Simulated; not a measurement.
**Decaying states in the gap of Cs2S**

Aim: the decay constants that govern tunnelling through Cs2S.

Calculated with an electronic-structure code; PBE DFT, plane waves, PAW files, in the first sound run; inputs show where later runs differ.

## (1) Set-up

It takes space group P6_3/mmc (No. 194, hexagonal). The conventional cell has a = 5.847 Å, b = 5.847 Å, c = 8.223 Å, α = 90.00°, β = 90.00°, γ = 120.00°. Cs has 6 S at 3.95 Å and 8 Cs at 3.95 to 4.11 Å nearest. Nearest to Cs lie 5 S at 3.38 to 4.11 Å and 6 Cs at 3.95 Å. Nearest to S lie 11 Cs at 3.38 to 4.11 Å. Farther neighbours and most contacts between anions are not listed.

Structure file:

```cif
data_structure
_symmetry_space_group_name_H-M 'P6_3/mmc'
_symmetry_Int_Tables_number 194
_cell_length_a 5.8472
_cell_length_b 5.8472
_cell_length_c 8.2235
_cell_angle_alpha 90.000
_cell_angle_beta 90.000
_cell_angle_gamma 120.000
_cell_volume 243.49
loop_
_atom_site_label
_atom_site_type_symbol
_atom_site_symmetry_multiplicity
_atom_site_Wyckoff_symbol
_atom_site_fract_x
_atom_site_fract_y
_atom_site_fract_z
_atom_site_occupancy
Cs1 Cs 2 a 0.00000 0.00000 0.50000 1
Cs2 Cs 2 d 0.66667 0.33333 0.25000 1
S1 S 2 c 0.33333 0.66667 0.25000 1
```

## (2) Band edges

The energy window and the wavevectors of the next steps follow from the band edges, so these are searched first, off the mesh as well.

The input, input.yaml:

```yaml
crystal:
  lattice:
    - [5.8471843766, 0.0, 0.0]
    - [-2.9235921883, 5.0638102107, 0.0]
    - [0.0, 0.0, 8.223496]
  atoms:
    - { symbol: Cs, position: [0.0, 0.0, 0.5] }
    - { symbol: Cs, position: [0.0, 0.0, 0.0] }
    - { symbol: Cs, position: [0.6666666667, 0.3333333333, 0.25] }
    - { symbol: Cs, position: [0.3333333333, 0.6666666667, 0.75] }
    - { symbol: S, position: [0.3333333333, 0.6666666667, 0.25] }
    - { symbol: S, position: [0.6666666667, 0.3333333333, 0.75] }
kpoints:
  mp_grid: { grid: [5, 5, 3] }
  band_path: { path: [VBM, CBM], npoints: 30 }
scf:
  occupations: { method: fixed }
hamiltonian:
  xc: pbe
output:
  eigenvalues: true
```

Command:

```
$ dft run input.yaml --threads 2 --pin off --max-ram 4096MiB --backend cpu --events-out ev --progress --plain --runs-dir out
```

Numbers of over 12 decimals in the logs are rounded to 6 here.

The program printed:

```text
Engine: dft, aarch64-unknown-linux-gnu
Pseudopotentials: kind: paw
Pseudopotential: Cs, paw, valence charge 9, recommended cutoff 420 eV (normal), Cs.paw
Pseudopotential: S, paw, valence charge 6, recommended cutoff 420 eV (normal), S.paw
Functional definition: PBE
  parameter kappa = 0.804
  parameter beta = 0.066725
  exchange = pbe_x(kappa = kappa, mu = beta*pi^2/3)
  correlation = pbe_c(beta = beta)
Crystal: 6 atoms, lattice volume = 243.490 Å³
Basis set: ecut = 420 eV, 4755 PW (Γ)
Bands: 30, of which v1, the nominal top of the filled ones, is band 24 counted from 1 (23 counted from 0)
Symmetry: 24 space group operations
Space group: P63/mmc (ITA 194), of the structure as read, at distance tolerance 6.2e-5 Å
k-points: 10 of 75
Non-local potential: Cs, projectors of the file, l = 0: 3, l = 1: 2, l = 2: 2, l = 3: 2
Non-local potential: S, projectors of the file, l = 0: 2, l = 1: 2, l = 2: 2
PAW form: soft (Blöchl's): semilocal exchange-correlation on the pseudo side does not see the compensation charge
PAW one-centre angular grid: Cs, 194 points (default); XC on 64 Gauss nodes
PAW one-centre angular grid: S, 110 points (default); XC on 64 Gauss nodes
Initial density: superposition of atomic densities (neutral atoms: chi_scale 0, normalization atom), corrected by the library's trained network
Initial wavefunctions: pseudopotential atomic-orbital guess
Functional: x = pbe(κ = 0.804, μ = 0.219515), c = pbe(β = 0.066725)
SCF iter   1: F=—  HF=-24492.797245 eV  |F-HF|=—  |Δ(HF+E_count)|=         —  Δρ=4.69e-4  dr2=1.03e-3  ethr=1.77e-3  ⟨swp⟩=6.8  Hψ=1285  notcnv=0  defer=30
preconditioner: auto → Resta (q_TF=auto, 2.081 Å⁻¹)  ε∞=3.3  [insulator: Δε(μ)=2.141 eV  Ē_g=10.017 eV  n_scr=34 (ndim 8)  ℏωp=15.1 eV  f_vac=0.000  ε∞_Penn≈3.3]
SCF iter   2: F=—  HF=-24492.798161 eV  |F-HF|=—  |Δ(HF+E_count)|=   9.16e-4  Δρ=2.73e-4  dr2=3.22e-4  ethr=2.16e-6  ⟨swp⟩=3.7  Hψ=677  notcnv=0  defer=39
SCF iter   3: F=—  HF=-24492.798340 eV  |F-HF|=—  |Δ(HF+E_count)|=   1.79e-4  Δρ=5.81e-5  dr2=1.44e-5  ethr=6.70e-7  ⟨swp⟩=2.2  Hψ=476  notcnv=0  defer=39
SCF iter   4: F=—  HF=-24492.798367 eV  |F-HF|=—  |Δ(HF+E_count)|=   2.65e-5  Δρ=1.56e-5  dr2=6.49e-7  ethr=3.01e-8  ⟨swp⟩=2.0  Hψ=453  notcnv=0  defer=32
iter 5 did not close the SCF: its close was put off for the readings that it lacked (scf_convergence_deferred on its scf_iter line)
SCF iter   5: F=-24492.798367 eV  HF=-24492.798367 eV  |F-HF|=5.71e-9  |Δ(HF+E_count)|=   7.53e-7  Δρ=2.75e-6  dr2=4.08e-8  ethr=1.35e-9  ⟨swp⟩=2.0  Hψ=476  notcnv=0  defer=32
SCF iter   6: F=-24492.798367 eV  HF=-24492.798367 eV  |F-HF|=2.79e-9  |Δ(HF+E_count)|=   2.47e-8  Δρ=1.25e-6  dr2=6.71e-9  ethr=8.49e-11  ⟨swp⟩=11.3  Hψ=1612  notcnv=0
SCF 1 converged in 6 iterations: F = -24492.798367 eV  dr2 = 6.71e-9
  greatest PAW one-centre occupation: 0.926 electrons in one spin orbital (limit 2), on the Cs atom at site 3 (counted from 0), in its partial waves of l = 0
NSCF: frozen V_eff on 28 k-points
NSCF: frozen V_eff on 28 k-points
[...]
SCF converged after 6 iterations
Free energy (F): -24492.798367 eV
Harris-Foulkes:  -24492.798367 eV  (|F-HF|=2.79e-9)
Internal energy: -24492.798367 eV  (E = F + TS)
E sigma→0 (E₀):  -24492.798367 eV
Fermi energy:    5.018200 eV
--- Per-component energies (eV) ---
  E_band       = -180.608094
  E_kinetic    = 783.673404
  E_local      = -1111.675589  (includes V_loc(G=0)·N_el)
  E_nonlocal   = 177.002166
  E_hartree    = 373.582250
  E_xc         = -894.077592
  E_vxc        = -684.196026  (∫ρ·V_xc dr)
  E_paw        = -21467.244857  (= ΣΔE_a)
  E_vpaw       = -92.577447  (= ΣTr[D̂ρ^β])
  E_aug_tail   = -0.000002  (compensation charges beyond the density's cutoff)
  E_ewald      = -2354.058146
  E_smearing   = -0.000000  (= −TS)
  E_closure    = 0.000000  (closes the sum)
  Σ components = -24492.798367   (vs F -24492.798367, Δ=0.00e0)
--- Band table (eV; the first three rows and the last of 10) ---
  k-point 0: bands = [... 20 lower, 4.5528, 4.6861, 4.6861, 4.9860, 7.1781, 7.5730, 8.0617, 8.0617, ... 2 higher]
  k-point 1: bands = [... 20 lower, 4.4909, 4.5730, 4.5730, 4.6569, 7.8959, 8.4389, 8.4389, 8.4672, ... 2 higher]
  k-point 2: bands = [... 20 lower, 4.5011, 4.5894, 4.7699, 4.8623, 7.6817, 7.9007, 8.3395, 8.5656, ... 2 higher]
  k-point 9: bands = [... 20 lower, 4.5382, 4.5829, 4.9007, 4.9747, 8.2707, 8.6454, 9.1225, 9.1313, ... 2 higher]
```

Run time: 32 s. Hardware: 2 threads of Arm Neoverse N1, shared host; peak memory 0.45 GiB.

Reading the cycles: dr2 is the Hartree energy of the density residual (eV), the measure of convergence; HF is the Harris–Foulkes estimate of the energy, which meets the free energy F at convergence.

This step gave:

- free energy: -24492.7984 eV
- Fermi energy: 5.018 eV
- gap on the k-mesh: 2.160 eV
- gap on path: 2.075 eV, by band count; negative where bands overlap
- direct gap on path: 2.192 eV
- edge places on path: 0, 0.7164 1/A along the path

The electronic bands at the labelled points (eV, zero at the Fermi level (highest filled level under fixed occupations); # counts the bands kept):

```tsv
point	#8	#9	#10	#11	#12	#13	#14	#15
VBM	-0.31	-0.31	-0.18	0.09	2.60	3.07	3.70	3.70
halfway	-0.39	-0.38	-0.24	-0.23	2.80	3.27	3.42	3.46
CBM	-0.47	-0.33	-0.33	-0.03	2.16	2.55	3.04	3.04
```

The searched edges give 2.07 eV, under the 2.16 eV of the mesh, which misses an edge.

## (3) Complex bands

This step: PBE DFT, plane waves, PAW files; complex bands by layer matching along the plane's normal.

The same crystal is laid in a cell whose first two vectors span the (001) plane (indices of the standard conventional cell, whose axes can be ordered otherwise than in the bulk input). At fixed energy and wavevector in the plane the solver finds all kz, real and complex. A few wavevectors are listed, (0, 0), (0.3333, -0.3333) and (0.5, 0) in units of the plane's reciprocal vectors; the slowest state needn't be among them.

The input, input.yaml:

```yaml
crystal:
  lattice:
    - [5.8471843766, 0.0, 0.0]
    - [2.9235921883, 5.0638102107, 0.0]
    - [0.0, 0.0, 8.223496]
  atoms:
    - { symbol: Cs, position: [0.0, 0.0, 0.5] }
    - { symbol: Cs, position: [0.0, 0.0, 0.0] }
    - { symbol: Cs, position: [0.3333333333, 0.3333333333, 0.25] }
    - { symbol: Cs, position: [0.6666666667, 0.6666666667, 0.75] }
    - { symbol: S, position: [0.6666666667, 0.6666666667, 0.25] }
    - { symbol: S, position: [0.3333333333, 0.3333333333, 0.75] }
kpoints:
  mp_grid: { grid: [5, 5, 3] }
scf:
  occupations: { method: fixed }
hamiltonian:
  xc: pbe
output:
  eigenvalues: true
  transmission:
    leads: [[0, 0]]
    kpoints: [[0.0, 0.0], [0.3333, -0.3333], [0.5, 0.0]]
    e_range: [-1.0, 3.07]
    de: 0.08
```

The program printed:

```text
[...]
Crystal: 6 atoms, lattice volume = 243.490 Å³
Basis set: ecut = 420 eV, 4755 PW (Γ)
Bands: 30, of which v1, the nominal top of the filled ones, is band 24 counted from 1 (23 counted from 0)
Symmetry: 24 space group operations
[...]
k-points: 10 of 75
[...]
SCF iter   1: F=—  HF=-24492.797391 eV  |F-HF|=—  |Δ(HF+E_count)|=         —  Δρ=4.71e-4  dr2=1.05e-3  ethr=1.77e-3  ⟨swp⟩=6.9  Hψ=1291  notcnv=0  defer=30
[...]
SCF iter   6: F=-24492.798367 eV  HF=-24492.798367 eV  |F-HF|=4.02e-9  |Δ(HF+E_count)|=   1.06e-8  Δρ=1.28e-6  dr2=1.03e-8  ethr=8.19e-11  ⟨swp⟩=11.3  Hψ=1620  notcnv=0
SCF 1 converged in 6 iterations: F = -24492.798367 eV  dr2 = 1.03e-8
[...]
transmission: 11 of 33 steps passed
transmission: 22 of 33 steps passed
transmission: 33 of 33 steps passed
SCF converged after 6 iterations
Free energy (F): -24492.798367 eV
[...]
Internal energy: -24492.798367 eV  (E = F + TS)
E sigma→0 (E₀):  -24492.798367 eV
Fermi energy:    5.018114 eV
[...]
--- Band table (eV; the first three rows and the last of 10) ---
  k-point 0: bands = [... 20 lower, 4.5527, 4.6860, 4.6860, 4.9859, 7.1781, 7.5730, 8.0617, 8.0617, ... 2 higher]
  k-point 1: bands = [... 20 lower, 4.4908, 4.5729, 4.5729, 4.6568, 7.8960, 8.4389, 8.4389, 8.4672, ... 2 higher]
  k-point 2: bands = [... 20 lower, 4.5010, 4.5894, 4.7699, 4.8622, 7.6817, 7.9007, 8.3395, 8.5656, ... 2 higher]
  k-point 9: bands = [... 20 lower, 4.5381, 4.5828, 4.9006, 4.9747, 8.2707, 8.6454, 9.1225, 9.1313, ... 2 higher]
--- Transmission ---
  basis      : 253 plane waves across, 11 finite elements along
  points     : 3, as listed
  energies   : 51 from -1.000000 to 3.000000 eV about the Fermi level, 0.080000 eV apart; the leads are filled to 1.080001 eV, and channels, transmission and decay are at 1.080000 eV
  crystal 0  : Cs4S2, at the sites [0, 0], period 8.2235 Å: whole cells are its period
    offset         : up to 0.0000 Å between an atom of the period and one for which it stands
    channels       : 0.000000e0 a spin
    conductance    : none, the energies end too early or step too widely for 300 K: set another output.transmission.e_range or a lower de, or, where they end at an eighth of basis.ecutwfc, a higher one
    slowest decay  : 0.2075 /Å at (0.0000, 0.0000)
```

It took 2.8 min on 2 threads; peak memory 1 GiB; 4.8 min of CPU time.

Numbers from this step:

```yaml
level_to_which_the_leads_are_filled: 1.080 eV from the Fermi level
decay_constant_at_the_filling_level_zone_centre: 0.2075 Å⁻¹
decay_constant_at_the_filling_level_slowest_listed_point: 0.2075 Å⁻¹
```

K parallel (0, 0); values up to 1.5 1/Å, a degenerate pair printed once or twice; energies at which all values exceed this have no row. Im kz of the slowest decaying states against energy, zero at the highest filled level on the SCF mesh:

```tsv
energy (eV)	decay 1 (Å⁻¹)	decay 2 (Å⁻¹)	decay 3 (Å⁻¹)	decay 4 (Å⁻¹)
-1.00	0.323	0.350	0.470	0.914
-0.84	0.215	0.277	0.461	0.898
-0.68	0.209	0.452	0.883	1.45
-0.52	0.442	0.869	1.43	-
-0.36	0.206	0.432	0.855	1.41
-0.20	0.242	0.283	0.421	0.843
-0.04	0.325	0.333	0.410	0.832
0.12	0.123	0.352	0.386	0.398
0.28	0.162	0.373	0.386	0.419
0.44	0.185	0.372	0.388	0.440
0.60	0.198	0.358	0.400	0.451
0.76	0.205	0.342	0.409	0.456
0.92	0.208	0.326	0.416	0.457
1.08	0.208	0.309	0.422	0.453
1.24	0.203	0.290	0.426	0.446
1.40	0.195	0.269	0.429	0.435
1.56	0.183	0.247	0.422	0.431
1.72	0.165	0.224	0.406	0.431
1.88	0.138	0.199	0.387	0.431
2.04	0.0938	0.173	0.365	0.431
2.20	0.144	0.340	0.429	0.690
2.36	0.108	0.311	0.427	0.676
2.52	0.0461	0.276	0.424	0.661
2.68	0.233	0.420	0.645	1.06
2.84	0.177	0.416	0.628	1.04
3.00	0.0829	0.411	0.610	1.02
```

K parallel (0.3333, -0.3333); values up to 1.5 1/Å, a degenerate pair printed once or twice; energies at which all values exceed this have no row. Table of Im kz of the slowest decaying states by energy, zero at the highest filled level on the SCF mesh:

```tsv
energy (eV)	decay 1 (Å⁻¹)	decay 2 (Å⁻¹)	decay 3 (Å⁻¹)	decay 4 (Å⁻¹)
-1.00	0.338	0.449	0.594	0.594
-0.84	0.292	0.431	0.530	0.530
-0.60	0.177	0.394	0.727	0.911
-0.36	0.314	0.517	0.668	0.882
-0.20	0.123	0.163	0.164	0.581
-0.04	0.231	0.231	0.606	0.625
0.20	0.257	0.281	0.281	0.606
0.44	0.309	0.309	0.370	0.482
0.60	0.320	0.320	0.400	0.449
0.76	0.328	0.415	0.423	0.722
1.00	0.335	0.389	0.422	0.712
1.24	0.338	0.357	0.417	0.699
1.40	0.336	0.337	0.337	0.409
1.56	0.313	0.335	0.398	0.678
1.80	0.276	0.329	0.376	0.661
2.04	0.232	0.320	0.347	0.641
2.20	0.197	0.311	0.324	0.627
2.36	0.154	0.297	0.302	0.302
2.60	0.0186	0.246	0.284	0.284
2.84	0.175	0.261	0.261	0.560
3.00	0.0965	0.242	0.242	0.541
```

K parallel (0.5, 0); values up to 1.5 1/Å, a degenerate pair printed once or twice; energies at which all values exceed this have no row. Table of Im kz of the slowest decaying states by energy, zero at the highest filled level on the SCF mesh:

```tsv
energy (eV)	decay 1 (Å⁻¹)	decay 2 (Å⁻¹)	decay 3 (Å⁻¹)	decay 4 (Å⁻¹)
-1.00	0.317	0.340	0.631	0.670
-0.84	0.249	0.263	0.589	0.646
-0.68	0.168	0.534	0.619	0.801
-0.52	0.165	0.453	0.592	0.775
-0.36	0.0592	0.301	0.565	0.747
-0.20	0.0896	0.245	0.541	0.719
-0.04	0.195	0.284	0.322	0.519
0.12	0.240	0.365	0.471	0.499
0.28	0.268	0.374	0.413	0.481
0.44	0.287	0.368	0.455	0.464
0.60	0.299	0.371	0.447	0.477
0.76	0.307	0.373	0.432	0.490
0.92	0.311	0.374	0.417	0.497
1.08	0.311	0.375	0.402	0.499
1.24	0.308	0.374	0.389	0.499
1.40	0.300	0.372	0.376	0.495
1.56	0.289	0.365	0.370	0.488
1.72	0.273	0.355	0.366	0.480
1.88	0.253	0.346	0.362	0.469
2.04	0.228	0.336	0.356	0.456
2.20	0.198	0.326	0.351	0.440
2.36	0.160	0.316	0.344	0.422
2.52	0.106	0.304	0.337	0.401
2.68	0.290	0.331	0.376	0.439
2.84	0.274	0.336	0.412	0.490
3.00	0.256	0.315	0.382	0.449
```

At the listed wavevectors the last open channel is at +0.04 eV and the next at +2.20 eV on the grid. At +1.08 eV, the grid energy nearest the filling level (the middle of the gap on the SCF mesh), the slowest state at the listed wavevectors decays with κ = 0.207 Å⁻¹, its amplitude falling by e over 4.8 Å. Through 1 nm of this crystal that state's transmission falls by exp(−2 × 0.207 Å⁻¹ × 10 Å) = 0.016.

## (4) Decay over the two-dimensional zone

The listed points could miss the slowest state, so one energy near mid-gap is solved on a mesh of 12×12.

Edit input.yaml of step 3 so:

```diff
@@ -20,6 +20,2 @@
   eigenvalues: true
-  transmission:
-    leads: [[0, 0]]
-    kpoints: [[0.0, 0.0], [0.3333, -0.3333], [0.5, 0.0]]
-    e_range: [-1.0, 3.07]
-    de: 0.08
+  transmission: { leads: [[0, 0]], kmesh: [12, 12], e_range: [1.04, 1.05], de: 0.05 }
```

The program printed:

```text
[...]
Crystal: 6 atoms, lattice volume = 243.490 Å³
Basis set: ecut = 420 eV, 4755 PW (Γ)
Bands: 30, of which v1, the nominal top of the filled ones, is band 24 counted from 1 (23 counted from 0)
Symmetry: 24 space group operations
[...]
k-points: 10 of 75
[...]
SCF iter   1: F=—  HF=-24492.797391 eV  |F-HF|=—  |Δ(HF+E_count)|=         —  Δρ=4.71e-4  dr2=1.05e-3  ethr=1.77e-3  ⟨swp⟩=6.9  Hψ=1291  notcnv=0  defer=30
[...]
SCF iter   6: F=-24492.798367 eV  HF=-24492.798367 eV  |F-HF|=4.02e-9  |Δ(HF+E_count)|=   1.06e-8  Δρ=1.28e-6  dr2=1.03e-8  ethr=8.19e-11  ⟨swp⟩=11.3  Hψ=1620  notcnv=0
SCF 1 converged in 6 iterations: F = -24492.798367 eV  dr2 = 1.03e-8
[...]
transmission: 44 of 209 steps passed
transmission: 88 of 209 steps passed
[...]
transmission: 209 of 209 steps passed
SCF converged after 6 iterations
Free energy (F): -24492.798367 eV
[...]
Internal energy: -24492.798367 eV  (E = F + TS)
E sigma→0 (E₀):  -24492.798367 eV
Fermi energy:    5.018114 eV
[...]
--- Band table (eV; the first three rows and the last of 10) ---
  k-point 0: bands = [... 20 lower, 4.5527, 4.6860, 4.6860, 4.9859, 7.1781, 7.5730, 8.0617, 8.0617, ... 2 higher]
  k-point 1: bands = [... 20 lower, 4.4908, 4.5729, 4.5729, 4.6568, 7.8960, 8.4389, 8.4389, 8.4672, ... 2 higher]
  k-point 2: bands = [... 20 lower, 4.5010, 4.5894, 4.7699, 4.8622, 7.6817, 7.9007, 8.3395, 8.5656, ... 2 higher]
  k-point 9: bands = [... 20 lower, 4.5381, 4.5828, 4.9006, 4.9747, 8.2707, 8.6454, 9.1225, 9.1313, ... 2 higher]
--- Transmission ---
  basis      : 253 plane waves across, 11 finite elements along
  points     : 19, standing for a mesh of 12 x 12
  energies   : 1 from 1.040000 to 1.040000 eV about the Fermi level; the leads are filled to 1.080001 eV, and channels, transmission and decay are at 1.040000 eV
  crystal 0  : Cs4S2, at the sites [0, 0], period 8.2235 Å: whole cells are its period
[...]
channels       : 0.000000e0 a spin
    conductance    : none, crystal 0 has no channel at the energies, or these end too early or step too widely for 300 K: set another output.transmission.e_range or a lower de, or, where they end at an eighth of basis.ecutwfc, a higher one
    slowest decay  : 0.2081 /Å at (0.0000, 0.0000)
```

Run time: 2.4 min. Hardware: 2 threads; peak memory 1.1 GiB; 4.1 min of CPU time.

Numbers from this step:

```
least decay constant on the mesh : 0.2081 Å⁻¹
```

Slowest decay constant (1/Å; 0 where a channel is open) over k1 and k2. At 1.0400 eV from the Fermi level.

Values, 12 rows by 12 columns:
```
0.315 0.321 0.331 0.331 0.321 0.315 0.312 0.312 0.313 0.313 0.312 0.312
0.322 0.331 0.336 0.331 0.322 0.312 0.303 0.296 0.294 0.296 0.303 0.312
0.327 0.331 0.331 0.327 0.313 0.296 0.281 0.273 0.273 0.281 0.296 0.313
0.322 0.321 0.322 0.313 0.294 0.273 0.254 0.246 0.254 0.273 0.294 0.313
0.315 0.315 0.312 0.296 0.273 0.246 0.224 0.224 0.246 0.273 0.296 0.312
0.311 0.312 0.303 0.281 0.254 0.224 0.208 0.224 0.254 0.281 0.303 0.312
0.315 0.312 0.296 0.273 0.246 0.224 0.224 0.246 0.273 0.296 0.312 0.315
0.322 0.313 0.294 0.273 0.254 0.246 0.254 0.273 0.294 0.313 0.322 0.321
0.327 0.313 0.296 0.281 0.273 0.273 0.281 0.296 0.313 0.327 0.331 0.331
0.322 0.312 0.303 0.296 0.294 0.296 0.303 0.312 0.322 0.331 0.336 0.331
0.315 0.312 0.312 0.313 0.313 0.312 0.312 0.315 0.321 0.331 0.331 0.321
0.311 0.315 0.322 0.327 0.322 0.315 0.311 0.315 0.322 0.327 0.322 0.315
```
Columns: k1 (b1) from -0.5 to 0.417; rows upwards: k2 (b2) from -0.5 to 0.417.

The least value on the mesh is 0.208 Å⁻¹ at +1.04 eV. At that energy the listed points give about 0.208 Å⁻¹ by interpolation, so the mesh holds no clearly slower state.

[end of part 1 of 3]

[Logs are printed without paths, hosts, clocks, repeated set-up lines and the standing remarks that a program may print on its own settings, such as how far it seeks lower states.]

[Hosts, paths, dates, database ids (printed as entryN), source tags and the programs' standing remarks are cut or masked in the printed files.]
